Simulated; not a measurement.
**Bilayer T-SnBr2: surface electronic structure**

How far below the vacuum do the levels of bilayer T-SnBr2 lie, and where along the normal do they sit?

Calculated with an electronic-structure code; DFT, PBEsol, plane-wave PAW, default files, scalar-relativistic, in the first sound run; inputs show where later runs differ.

### Step 1. The structure

The cell holds 6 atoms: 4 Br and 2 Sn. Its edges and angles: a = 4.330 Å, b = 4.330 Å, c = 24.906 Å, α = 90.0°, β = 90.0°, γ = 120.0°. It derives from SnBr2. How the cell was made: sheets cut from a layered crystal; 2 sheets. Regions: L1, 1 atom (1 Br); L2, 1 atom (1 Sn); L3, 1 atom (1 Br); rest, 3 atoms (2 Br and 1 Sn). Vacuum lies along c.

### Step 2. Relaxation

The cut or typed positions aren't at rest, and spectra shift with geometry, so the relaxation comes first. A dispersion term is on, which sets the spacing of the sheets.

input.yaml reads:

```yaml
crystal:
  lattice:
    - [4.329809838, 0.0, 0.0]
    - [-2.164904919, 3.749725313, 0.0]
    - [0.0, 0.0, 24.9055074935]
  atoms:
    - { symbol: Br, position: [0.333333333, 0.666666667, 0.698861788] }
    - { symbol: Sn, position: [0.0, 0.0, 0.63169588] }
    - { symbol: Br, position: [0.666666667, 0.333333333, 0.564529972] }
    - { symbol: Br, position: [0.333333333, 0.666666667, 0.435470028] }
    - { symbol: Sn, position: [0.0, 0.0, 0.36830412] }
    - { symbol: Br, position: [0.666666667, 0.333333333, 0.301138212] }
kpoints:
  mp_grid: { grid: [6, 6, 1] }
scf:
  occupations: { method: fermi_dirac, width: 0.02 }
  n_extra_bands: 8
hamiltonian:
  xc: pbesol
  pseudopotentials: { kind: paw }
  dispersion: d3bj
output:
  forces: true
  write_potential: true
  volumetric_format: []
relax:
  f_tol: 0.03
  max_steps: 45
```

The run is started by

```
$ dft run input.yaml --threads 2 --pin off --max-ram 4096MiB --backend cpu --events-out ev --progress --plain --runs-dir out
```

Numbers of over 12 decimals in the logs are rounded to 6 here.

Log:

```text
scf.n_extra_bands = 8 over 28 filled bands (N_el = 56.0): the run solves 36 bands
Engine: dft, aarch64-unknown-linux-gnu
Pseudopotentials: kind: paw
Pseudopotential: Br, paw, valence charge 7, recommended cutoff 420 eV (normal), Br.paw
Pseudopotential: Sn, paw, valence charge 14, recommended cutoff 420 eV (normal), Sn.paw
Functional definition: PBEsol
  exchange = pbesol_x
  correlation = pbesol_c
Crystal: 6 atoms, lattice volume = 404.356 Å³
Basis set: ecut = 420 eV, 7937 PW (Γ), exchange–correlation on 60×60×360 points (8 copies of the dense FFT grid, shifted against one another)
Bands: 36, of which v1, the nominal top of the filled ones, is band 28 counted from 1 (27 counted from 0)
Symmetry: 12 space group operations
Space group: P-3m1 (ITA 164), of the structure as read, at distance tolerance 7.4e-5 Å
k-points: 7 of 36
Non-local potential: Br, projectors of the file, l = 0: 2, l = 1: 2, l = 2: 2
Non-local potential: Sn, projectors of the file, l = 0: 2, l = 1: 2, l = 2: 2, l = 3: 2
PAW form: soft (Blöchl's): semilocal exchange-correlation on the pseudo side does not see the compensation charge
PAW frozen core: Br, regenerated for the run's functional, and the local potential with it (the file was generated under x = pbe(κ = 0.804, μ = 0.219515), c = pbe(β = 0.066725))
PAW frozen core: Sn, regenerated for the run's functional, and the local potential with it (the file was generated under x = pbe(κ = 0.804, μ = 0.219515), c = pbe(β = 0.066725))
PAW one-centre angular grid: Br, 110 points (default); XC on 64 Gauss nodes
PAW one-centre angular grid: Sn, 590 points (default); XC on 64 Gauss nodes
Initial density: superposition of atomic densities (neutral atoms: chi_scale 0, normalization atom), corrected by the library's trained network
Initial wavefunctions: pseudopotential atomic-orbital guess
Functional: x = pbesol(κ = 0.804, μ = 0.123457), c = pbesol(β = 0.046)
SCF iter   1: F=—  HF=-22850.850006 eV  |F-HF|=—  |Δ(HF+E_count)|=         —  Δρ=1.56e-3  dr2=3.44e-2  ethr=1.77e-3  ⟨swp⟩=9.4  Hψ=1341  notcnv=0
preconditioner: auto → Resta (q_TF=auto, 1.962 Å⁻¹)  ε∞=2.4  [insulator: Δε(μ)=1.936 eV  Ē_g=9.421 eV  σ=0.020 eV  W_gap=1.00  n_scr=68 (ndim 8)  ℏωp=11.1 eV  f_vac=0.485  D(μ)=0.00/eV (n_scr^D=0)  ε∞_Penn≈2.4  vacuum switching on, ρ_ref=6.4e-3 e/Å³]
SCF iter   2: F=—  HF=-22850.845394 eV  |F-HF|=—  |Δ(HF+E_count)|=   4.61e-3  Δρ=9.82e-4  dr2=9.85e-3  ethr=6.15e-5  ⟨swp⟩=3.6  Hψ=493  notcnv=0  defer=14
SCF iter   3: F=—  HF=-22850.844507 eV  |F-HF|=—  |Δ(HF+E_count)|=   8.86e-4  Δρ=4.48e-4  dr2=3.41e-3  ethr=1.76e-5  ⟨swp⟩=3.4  Hψ=435  notcnv=0  defer=14
SCF iter   4: F=—  HF=-22850.844239 eV  |F-HF|=—  |Δ(HF+E_count)|=   2.69e-4  Δρ=1.55e-4  dr2=1.19e-4  ethr=6.09e-6  ⟨swp⟩=2.3  Hψ=395  notcnv=0  defer=14
SCF iter   5: F=—  HF=-22850.844290 eV  |F-HF|=—  |Δ(HF+E_count)|=   5.17e-5  Δρ=5.97e-5  dr2=2.27e-5  ethr=2.12e-7  ⟨swp⟩=2.7  Hψ=443  notcnv=0  defer=14
SCF iter   6: F=-22850.844310 eV  HF=-22850.844309 eV  |F-HF|=1.56e-6  |Δ(HF+E_count)|=   1.81e-5  Δρ=1.44e-5  dr2=1.05e-6  ethr=4.02e-8  ⟨swp⟩=11.6  Hψ=2081  notcnv=0
SCF 1 converged in 6 iterations: F = -22850.844310 eV  dr2 = 1.05e-6
  Residual-converged pass: ⟨swp⟩=1.0  Hψ=280  notcnv=0  max |occ|·‖R‖ = 6.9e-9 eV (tolerance 1.0e-8 eV)  dr2=1.05e-6  dr2_onsite=3.34e-8  max |Δocc| = 0.0e0
  greatest PAW one-centre occupation: 0.993 electrons in one spin orbital (limit 2), on the Sn atom at site 4 (counted from 0), in its partial waves of l = 2
relax step   1: F+E_penalty+E_count = -22850.84431011 eV  Δ(F+E_penalty+E_count) = +0.000e0 eV  max|allowed force component| = 1.891e-1 eV/Å  Δτ_max = 0.0000 Å  (6 SCF iters, dr2 threshold 2.25e-5 eV, accepted)
Initial density: handed on by an earlier stage of this run
Initial wavefunctions: those handed on with the density
iter 1 solved again at ethr=6.54e-5 eV; its pass at ethr=3.10e-3 eV (dr2=3.66e-2 eV) is discarded
SCF iter   1: F=—  HF=-22850.888745 eV  |F-HF|=—  |Δ(HF+E_count)|=         —  Δρ=2.84e-3  dr2=3.83e-2  ethr=6.54e-5  ⟨swp⟩=2.0  Hψ=1188  notcnv=0  defer=14
preconditioner: auto → Resta (q_TF=auto, 1.962 Å⁻¹)  ε∞=2.3  [insulator: Δε(μ)=1.783 eV  Ē_g=9.556 eV  σ=0.020 eV  W_gap=1.00  n_scr=68 (ndim 8)  ℏωp=11.1 eV  f_vac=0.499  D(μ)=0.00/eV (n_scr^D=0)  ε∞_Penn≈2.3  vacuum switching on, ρ_ref=6.6e-3 e/Å³]
SCF iter   2: F=—  HF=-22850.883636 eV  |F-HF|=—  |Δ(HF+E_count)|=   5.11e-3  Δρ=1.53e-3  dr2=7.68e-3  ethr=6.54e-5  ⟨swp⟩=4.0  Hψ=510  notcnv=0  defer=14
SCF iter   3: F=—  HF=-22850.884738 eV  |F-HF|=—  |Δ(HF+E_count)|=   1.10e-3  Δρ=4.48e-4  dr2=5.10e-3  ethr=1.37e-5  ⟨swp⟩=2.0  Hψ=348  notcnv=0  defer=14
SCF iter   4: F=—  HF=-22850.884280 eV  |F-HF|=—  |Δ(HF+E_count)|=   4.58e-4  Δρ=2.73e-4  dr2=7.02e-4  ethr=9.11e-6  ⟨swp⟩=2.1  Hψ=347  notcnv=0  defer=14
SCF iter   5: F=—  HF=-22850.884391 eV  |F-HF|=—  |Δ(HF+E_count)|=   1.11e-4  Δρ=6.33e-5  dr2=2.33e-5  ethr=1.25e-6  ⟨swp⟩=1.3  Hψ=253  notcnv=0  defer=14
SCF iter   6: F=-22850.884405 eV  HF=-22850.884404 eV  |F-HF|=1.27e-6  |Δ(HF+E_count)|=   1.27e-5  Δρ=1.71e-5  dr2=1.09e-6  ethr=3.99e-9  ⟨swp⟩=9.7  Hψ=2091  notcnv=0
SCF 2 converged in 6 iterations: F = -22850.884405 eV  dr2 = 1.09e-6
relax step   2: F+E_penalty+E_count = -22850.88440533 eV  Δ(F+E_penalty+E_count) = -4.010e-2 eV  max|allowed force component| = 5.301e-2 eV/Å  Δτ_max = 0.1915 Å  (6 SCF iters, dr2 threshold 2.24e-6 eV, accepted)
SCF iter   1: F=—  HF=-22850.896726 eV  |F-HF|=—  |Δ(HF+E_count)|=         —  Δρ=3.65e-3  dr2=4.94e-2  ethr=1.19e-3  ⟨swp⟩=7.0  Hψ=912  notcnv=0  defer=1
preconditioner: auto → Resta (q_TF=auto, 1.962 Å⁻¹)  ε∞=2.3  [insulator: Δε(μ)=1.711 eV  Ē_g=9.576 eV  σ=0.020 eV  W_gap=1.00  n_scr=68 (ndim 8)  ℏωp=11.1 eV  f_vac=0.513  D(μ)=0.00/eV (n_scr^D=0)  ε∞_Penn≈2.3  vacuum switching on, ρ_ref=6.7e-3 e/Å³]
SCF iter   2: F=—  HF=-22850.895969 eV  |F-HF|=—  |Δ(HF+E_count)|=   7.57e-4  Δρ=2.03e-3  dr2=1.34e-2  ethr=8.82e-5  ⟨swp⟩=3.7  Hψ=538  notcnv=0  defer=14
SCF iter   3: F=—  HF=-22850.900293 eV  |F-HF|=—  |Δ(HF+E_count)|=   4.32e-3  Δρ=7.47e-4  dr2=1.87e-2  ethr=2.39e-5  ⟨swp⟩=3.1  Hψ=411  notcnv=0  defer=14
SCF iter   4: F=—  HF=-22850.897953 eV  |F-HF|=—  |Δ(HF+E_count)|=   2.34e-3  Δρ=2.52e-4  dr2=3.91e-4  ethr=2.39e-5  ⟨swp⟩=3.3  Hψ=395  notcnv=0  defer=14
SCF iter   5: F=—  HF=-22850.898041 eV  |F-HF|=—  |Δ(HF+E_count)|=   8.82e-5  Δρ=5.89e-5  dr2=1.20e-5  ethr=6.99e-7  ⟨swp⟩=2.3  Hψ=349  notcnv=0  defer=14
SCF iter   6: F=—  HF=-22850.898178 eV  |F-HF|=—  |Δ(HF+E_count)|=   1.37e-4  Δρ=1.76e-5  dr2=1.40e-6  ethr=2.14e-8  ⟨swp⟩=2.0  Hψ=338  notcnv=0  defer=14
SCF iter   7: F=—  HF=-22850.898180 eV  |F-HF|=—  |Δ(HF+E_count)|=   2.01e-6  Δρ=4.73e-6  dr2=1.40e-7  ethr=2.49e-9  ⟨swp⟩=2.3  Hψ=384  notcnv=0  defer=14
SCF iter   8: F=-22850.898180 eV  HF=-22850.898180 eV  |F-HF|=6.22e-9  |Δ(HF+E_count)|=   1.85e-7  Δρ=1.32e-6  dr2=1.00e-8  ethr=1.79e-10  ⟨swp⟩=10.1  Hψ=1882  notcnv=0
SCF 3 converged in 8 iterations: F = -22850.898180 eV  dr2 = 1.00e-8
relax step   3: F+E_penalty+E_count = -22850.89818019 eV  Δ(F+E_penalty+E_count) = -1.377e-2 eV  max|allowed force component| = 6.586e-2 eV/Å  Δτ_max = 0.1948 Å  (8 SCF iters, accepted)
SCF iter   1: F=—  HF=-22850.899752 eV  |F-HF|=—  |Δ(HF+E_count)|=         —  Δρ=4.01e-4  dr2=6.14e-4  ethr=1.06e-5  ⟨swp⟩=4.7  Hψ=756  notcnv=0  defer=14
preconditioner: auto → Resta (q_TF=auto, 1.962 Å⁻¹)  ε∞=2.3  [insulator: Δε(μ)=1.709 eV  Ē_g=9.586 eV  σ=0.020 eV  W_gap=1.00  n_scr=68 (ndim 8)  ℏωp=11.1 eV  f_vac=0.511  D(μ)=0.00/eV (n_scr^D=0)  ε∞_Penn≈2.3  vacuum switching on, ρ_ref=6.7e-3 e/Å³]
SCF iter   2: F=—  HF=-22850.899704 eV  |F-HF|=—  |Δ(HF+E_count)|=   4.81e-5  Δρ=2.12e-4  dr2=1.37e-4  ethr=1.10e-6  ⟨swp⟩=2.1  Hψ=505  notcnv=0  defer=14
SCF iter   3: F=—  HF=-22850.899729 eV  |F-HF|=—  |Δ(HF+E_count)|=   2.51e-5  Δρ=4.38e-5  dr2=3.62e-5  ethr=2.44e-7  ⟨swp⟩=2.3  Hψ=327  notcnv=0  defer=14
SCF iter   4: F=—  HF=-22850.899838 eV  |F-HF|=—  |Δ(HF+E_count)|=   1.09e-4  Δρ=3.14e-5  dr2=1.69e-5  ethr=6.46e-8  ⟨swp⟩=2.9  Hψ=439  notcnv=0  defer=14
SCF iter   5: F=—  HF=-22850.899836 eV  |F-HF|=—  |Δ(HF+E_count)|=   1.42e-6  Δρ=8.96e-6  dr2=9.09e-7  ethr=3.01e-8  ⟨swp⟩=1.0  Hψ=238  notcnv=0  defer=14
SCF iter   6: F=-22850.899836 eV  HF=-22850.899836 eV  |F-HF|=1.47e-8  |Δ(HF+E_count)|=   1.33e-7  Δρ=1.95e-6  dr2=1.99e-8  ethr=1.79e-10  ⟨swp⟩=8.6  Hψ=1898  notcnv=0
SCF 4 converged in 6 iterations: F = -22850.899836 eV  dr2 = 1.99e-8
relax step   4: F+E_penalty+E_count = -22850.89983638 eV  Δ(F+E_penalty+E_count) = -1.656e-3 eV  max|allowed force component| = 1.346e-2 eV/Å  Δτ_max = 0.0274 Å  (6 SCF iters, accepted)
NSCF: frozen V_eff on 7 k-points
the band table was solved once a step of the walk had ended and its energy, with any forces and stress, was formed, with the checks that follow a solve (1376 applications of the Hamiltonian). They found nothing against the state; the energy, forces and stress were not computed again (output.eigenvalues in the input reference)
WARN: The output density's exchange-correlation potential varies sharply where the density is thin. Do not read a vacuum level from v_tot or v_xc, or from such a field of the output density. On a cell that repeats whose density bears no net charge and no dipole along the vacuum's axis use v_es (v_loc + v_h of the components); under efield.dipole_correction with no amplitude use v_es + v_field, which holds any externa [...]
SCF converged after 6 iterations
Free energy (F): -22850.899836 eV
Harris-Foulkes:  -22850.899836 eV  (|F-HF|=1.47e-8)
Internal energy: -22850.899836 eV  (E = F + TS)
E sigma→0 (E₀):  -22850.899836 eV
Fermi energy:    -0.335478 eV
--- Per-component energies (eV) ---
  E_band       = -674.476352
  E_kinetic    = 901.302992
  E_local      = -25578.160365  (includes V_loc(G=0)·N_el)
  E_nonlocal   = 219.383324
  E_hartree    = 12564.669078
  E_xc         = -1805.114082
  E_vxc        = -608.554627  (∫ρ·V_xc dr)
  E_paw        = -16930.615599  (= ΣΔE_a)
  E_vpaw       = -737.786967  (= ΣTr[D̂ρ^β])
  E_aug_tail   = -0.000001  (compensation charges beyond the density's cutoff)
  E_ewald      = 7777.807834
  E_disp       = -1.111779  (pairwise vdW)
  E_core_change = 0.938761  (= ΣΔE_core)
  E_smearing   = -0.000000  (= −TS)
  E_closure    = 0.000000  (closes the sum)
  Σ components = -22850.899836   (vs F -22850.899836, Δ=0.00e0)
--- Forces (eV/Å), atoms counted from 1 ---
  atom   1  Br    -0.00000000    -0.00000000     0.00621587
  atom   2  Sn     0.00000000     0.00000000    -0.00754118
  atom   3  Br     0.00000000     0.00000000     0.01345661
  atom   4  Br     0.00000000    -0.00000000    -0.01345661
  atom   5  Sn     0.00000000    -0.00000000     0.00754118
  atom   6  Br    -0.00000000     0.00000000    -0.00621587
  max |Σ_I F_I| component: 1.79e-17 eV/Å
--- Band table (eV; the first three rows and the last of 7) ---
  k-point 0: bands = [... 24 lower, -3.0102, -2.8277, -2.2582, -1.5815, 0.5123, 0.7031, 2.0802, 2.0802, ... 4 higher]
  k-point 1: bands = [... 24 lower, -2.8946, -2.6935, -1.6901, -1.5308, 1.1097, 1.2981, 1.9690, 2.2579, ... 4 higher]
  k-point 2: bands = [... 24 lower, -2.8946, -2.8566, -1.8313, -1.4821, 1.3827, 1.6849, 2.7086, 2.8045, ... 4 higher]
  k-point 6: bands = [... 24 lower, -2.8234, -2.8234, -1.5813, -1.1972, 2.4577, 2.4577, 2.8903, 2.8903, ... 4 higher]
--- Relaxed structure (4 steps of the walk, 4 accepted, 0 SCFs on fresh bases) ---
  F+E_penalty+E_count = -22850.89983638 eV   max|allowed force component| = 1.346e-2 eV/Å
  atoms:
    - { symbol: Br, position: [0.333333, 0.666667, 0.684132] }
    - { symbol: Sn, position: [0, 0, 0.619119] }
    - { symbol: Br, position: [0.666667, 0.333333, 0.554303] }
    - { symbol: Br, position: [0.333333, 0.666667, 0.445697] }
    - { symbol: Sn, position: [0, 0, 0.380881] }
    - { symbol: Br, position: [0.666667, 0.333333, 0.315868] }
```

It took 14 s on 2 threads of Arm Neoverse V1, shared host; peak memory 0.62 GiB; 27 s of CPU time.

Step by step:

```csv
step,energy less that of the first step (eV),largest force component (eV/Å)
1,0.0000,0.1891
2,-0.0401,0.0530
3,-0.0539,0.0659
4,-0.0555,0.0135
```

Forces are held to the 12 operations that the run works with; a distortion that breaks them can't arise in this run.

The atoms that moved most (Å):

```csv
atom,dx,dy,dz,length
Br1,0.000,0.000,-0.367,0.367
Br6,0.000,0.000,0.367,0.367
Sn2,0.000,0.000,-0.313,0.313
Sn5,0.000,0.000,0.313,0.313
Br4,0.000,0.000,0.255,0.255
Br3,0.000,0.000,-0.255,0.255
```

The relaxed structure:

```xyz
6
Lattice="4.3298 0.0000 0.0000 -2.1649 3.7497 0.0000 0.0000 0.0000 24.9055" Properties=species:S:1:pos:R:3
Br    0.0000    2.4998   17.0386
Sn    0.0000    0.0000   15.4195
Br    2.1649    1.2499   13.8052
Br    0.0000    2.4998   11.1003
Sn    0.0000    0.0000    9.4860
Br    2.1649    1.2499    7.8669
```

This step gave:

- free energy: -22850.8998 eV
- Fermi energy: -0.3355 eV
- symmetry operations: 12
- gap on the k-mesh: 1.710 eV
- ionisation potential, upper face: 6.150 eV
- upper vacuum level less the lowest empty level (Kohn–Sham affinity): 4.441 eV
- ionisation potential, lower face: 6.150 eV

The relaxation ends 9.3 meV an atom lower, with a largest force component of 0.013 eV/Å.

### Step 3. Bands by layer

This is the main run. States are solved along the surface zone's path and weighed by where they lie along the normal, since photoemission sees the top layers.

input.yaml reads:

```yaml
crystal:
  lattice:
    - [4.3298098378, 0.0, 0.0]
    - [-2.1649049189, 3.7497253131, 0.0]
    - [0.0, 0.0, 24.9055074935]
  atoms:
    - { symbol: Br, position: [0.3333333333, 0.6666666667, 0.6841316997] }
    - { symbol: Sn, position: [0.0, 0.0, 0.6191192285] }
    - { symbol: Br, position: [0.6666666667, 0.3333333333, 0.5543034954] }
    - { symbol: Br, position: [0.3333333333, 0.6666666667, 0.4456965046] }
    - { symbol: Sn, position: [0.0, 0.0, 0.3808807715] }
    - { symbol: Br, position: [0.6666666667, 0.3333333333, 0.3158683003] }
kpoints:
  mp_grid: { grid: [6, 6, 1] }
scf:
  occupations: { method: fermi_dirac, width: 0.02 }
  n_extra_bands: 8
hamiltonian:
  xc: pbesol
  pseudopotentials: { kind: paw }
output:
  forces: true
  write_potential: true
  volumetric_format: []
  efg: { contact_densities: true }
  dos:
    projected: true
    de: 0.05
    e_range: [-30, 12]
    method: { smearing: { sigma: 0.12, scheme: gaussian } }
  eigenstates:
    kpoints:
      - [0.33333333, 0.33333333, 0.0]
      - [0.31666667, 0.31666667, 0.0]
      - [0.3, 0.3, 0.0]
      - [0.28333333, 0.28333333, 0.0]
      - [0.26666667, 0.26666667, 0.0]
      - [0.25, 0.25, 0.0]
      # [... 40 more points ...]
      - [0.36666667, 0.26666667, 0.0]
      - [0.35, 0.3, 0.0]
    e_range: [-8.0, 6.0]
    unfold:
      supercell_matrix: [[1, 0, 0], [0, 1, 0], [0, 0, 1]]
      layers:
        axis: 3
        edges: [0.140531, 0.401887, 0.449626, 0.550374, 0.598113, 0.859469]
```

Log:

```text
[...]
Sn: output.efg is read without spin–orbit coupling, which moves field gradients at and beside such atoms by some per cent and up to a factor of two; PAW files take it under magnetization.noncollinear and magnetization.spin_orbit
[...]
Crystal: 6 atoms, lattice volume = 404.356 Å³
Basis set: ecut = 420 eV, 7937 PW (Γ), exchange–correlation on 60×60×360 points (8 copies of the dense FFT grid, shifted against one another)
Bands: 36, of which v1, the nominal top of the filled ones, is band 28 counted from 1 (27 counted from 0)
Symmetry: 12 space group operations
[...]
k-points: 7 of 36
[...]
SCF iter   1: F=—  HF=-22849.792630 eV  |F-HF|=—  |Δ(HF+E_count)|=         —  Δρ=1.59e-3  dr2=2.82e-2  ethr=1.77e-3  ⟨swp⟩=10.3  Hψ=1349  notcnv=0
[...]
SCF iter   7: F=-22849.788057 eV  HF=-22849.788057 eV  |F-HF|=1.91e-8  |Δ(HF+E_count)|=   1.56e-6  Δρ=2.47e-6  dr2=2.67e-8  ethr=1.79e-10  ⟨swp⟩=16.9  Hψ=2265  notcnv=0
SCF 1 converged in 7 iterations: F = -22849.788057 eV  dr2 = 2.67e-8
[...]
NSCF: frozen V_eff on 48 k-points
[...]
SCF converged after 7 iterations
Free energy (F): -22849.788057 eV
[...]
Internal energy: -22849.788057 eV  (E = F + TS)
E sigma→0 (E₀):  -22849.788057 eV
Fermi energy:    -0.335483 eV
[...]
--- Forces (eV/Å), atoms counted from 1 ---
  atom   1  Br    -0.00000000     0.00000000     0.05014871
  atom   2  Sn    -0.00000000    -0.00000000     0.04280017
  atom   3  Br     0.00000000    -0.00000000     0.03419692
  atom   4  Br     0.00000000     0.00000000    -0.03419692
  atom   5  Sn     0.00000000     0.00000000    -0.04280017
  atom   6  Br     0.00000000    -0.00000000    -0.05014871
  max |Σ_I F_I| component: 1.85e-17 eV/Å
--- PAW observables at the nuclei: V_zz in 10²¹ V/m², potentials from the cell's mean, atoms counted from 1 ---
  atom   1  Br V_zz =    -2.407774   η = 0.0000   by run symmetry: allowed
            electrostatic potential = -4900.374048 V   contact ρ = 292717.813931 e/Å³
  atom   2  Sn V_zz =    +2.597292   η = 0.0000   by run symmetry: allowed
            electrostatic potential = -8161.158934 V   contact ρ = 1234738.226668 e/Å³
  atom   3  Br V_zz =    -2.055517   η = 0.0000   by run symmetry: allowed
            electrostatic potential = -4900.331173 V   contact ρ = 292719.209120 e/Å³
  atom   4  Br V_zz =    -2.055517   η = 0.0000   by run symmetry: allowed
            electrostatic potential = -4900.331173 V   contact ρ = 292719.209120 e/Å³
  atom   5  Sn V_zz =    +2.597292   η = 0.0000   by run symmetry: allowed
            electrostatic potential = -8161.158934 V   contact ρ = 1234738.226668 e/Å³
  atom   6  Br V_zz =    -2.407774   η = 0.0000   by run symmetry: allowed
            electrostatic potential = -4900.374048 V   contact ρ = 292717.813931 e/Å³
--- Band table (eV; the first three rows and the last of 7) ---
  k-point 0: bands = [... 24 lower, -3.0102, -2.8277, -2.2582, -1.5816, 0.5124, 0.7031, 2.0802, 2.0802, ... 4 higher]
  k-point 1: bands = [... 24 lower, -2.8946, -2.6935, -1.6901, -1.5308, 1.1097, 1.2981, 1.9690, 2.2579, ... 4 higher]
  k-point 2: bands = [... 24 lower, -2.8946, -2.8566, -1.8313, -1.4821, 1.3827, 1.6849, 2.7085, 2.8045, ... 4 higher]
  k-point 6: bands = [... 24 lower, -2.8234, -2.8234, -1.5813, -1.1972, 2.4577, 2.4577, 2.8903, 2.8903, ... 4 higher]
```

It took 24 s on 2 threads; peak memory 0.78 GiB; 47 s of CPU time.

In the SCF lines HF is the Harris–Foulkes energy and dr2 the Hartree energy of the density residual, in eV; the loop may stop once dr2 is under the threshold and the program's other checks hold. Hψ counts applications of the Hamiltonian.

Numbers from this step:

```yaml
free_energy: -22849.7881 eV
zero_of_energy: valence-band maximum
share_of_occupied_states_in_no_projected_shell: 0.0031 of the occupied states in the window
```

[end of part 1 of 4]

[Logs are printed without paths, hosts, clocks, repeated set-up lines and the standing remarks that a program may print on its own settings, such as how far it seeks lower states.]

[Hosts, paths, dates, database ids (printed as entryN), source tags and the programs' standing remarks are cut or masked in the printed files.]

[Maps of the electrostatic potential energy from the program leave out the sawtooth potential of an applied field or a dipole correction, so their vacuum need not be flat; work functions include it.]
